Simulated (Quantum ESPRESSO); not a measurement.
Consider Li2O, space group Fm-3m.

```xyz
3
Lattice="-2.2455 0.0000 2.2455 0.0000 2.2455 2.2455 -2.2455 2.2455 0.0000" Properties=species:S:1:pos:R:3 pbc="T T T"
Li   -3.3683    3.3683    3.3683
Li   -1.1228    1.1228    1.1228
O     0.0000    0.0000    0.0000
```

Method: DFT LDA, scalar-relativistic, plane waves, PseudoDojo norm-conserving pseudopotentials (Quantum ESPRESSO 8.0 development, patched). Run with cutoff 84 Ry, 8×8×8 k-mesh, fixed occupations, acoustic sum rule “simple”.

Degenerate modes summed, no LO-TO term.

Q: Predict the infrared spectrum.

3 atoms give 6 optical modes at Γ; symmetry groups them and decides which can show, and 1 distinct line is stronger than 1 % of the strongest. The crystal has an inversion centre, so only odd (u) modes absorb infrared light. The infrared spectrum is led by the line at 481 cm⁻¹ (T1u).

Infrared lines, with heights relative to the strongest:

| position (cm⁻¹) | lines merged | label | IR intensity, relative |
| --- | --- | --- | --- |
| 481 | 3 | T1u | 100 |
| 563 | 3 | T2g | 0.0 |

Measured cost of this study's runs, whether or not they are used above (LDA, Li2O, 3 atoms), on shared hosts:

| program | run | k-mesh | cutoff | hardware | runs | wall time |
| --- | --- | --- | --- | --- | --- | --- |
| Quantum ESPRESSO's pw.x | SCF | 6×6×6 | 84 Ry | 4 MPI ranks of Intel Xeon at 2.70GHz | 1 | 3.5 s |
| Quantum ESPRESSO's pw.x | cell relaxation | 8×8×8 | 101 Ry | 4 MPI ranks of Intel Xeon at 2.70GHz | 1 | 21 s |
| Quantum ESPRESSO's pw.x | SCF | 8×8×8 | 84 Ry | 4 MPI ranks of Intel Xeon at 2.70GHz | 1 | 4.1 s |
| Quantum ESPRESSO's ph.x | phonons by linear response | 8×8×8 | 84 Ry | 4 MPI ranks of Intel Xeon at 2.70GHz | 1 | 1.9 min |
| Quantum ESPRESSO's dynmat.x | zone-centre modes, IR and Raman | 8×8×8 | 84 Ry | 1 thread of Intel Xeon at 2.70GHz | 3 | 0.68 to 0.7 s each |
| Quantum ESPRESSO's dynmat.x | zone-centre modes, IR and Raman (altered settings) | 8×8×8 | 84 Ry | 1 thread of Intel Xeon at 2.70GHz | 1 | 0.67 s |

Each time is that of one step. Some steps read the files of earlier runs, which need not all be listed here.

[Host names and launcher messages were left out of these logs when they were recorded.]

[Logs are printed without paths, hosts, clocks, repeated set-up lines and the standing remarks that a program may print on its own settings, such as how far it seeks lower states.]

[Hosts, paths, dates, database ids (printed as entryN), source tags and the programs' standing remarks are cut or masked in the printed files.]
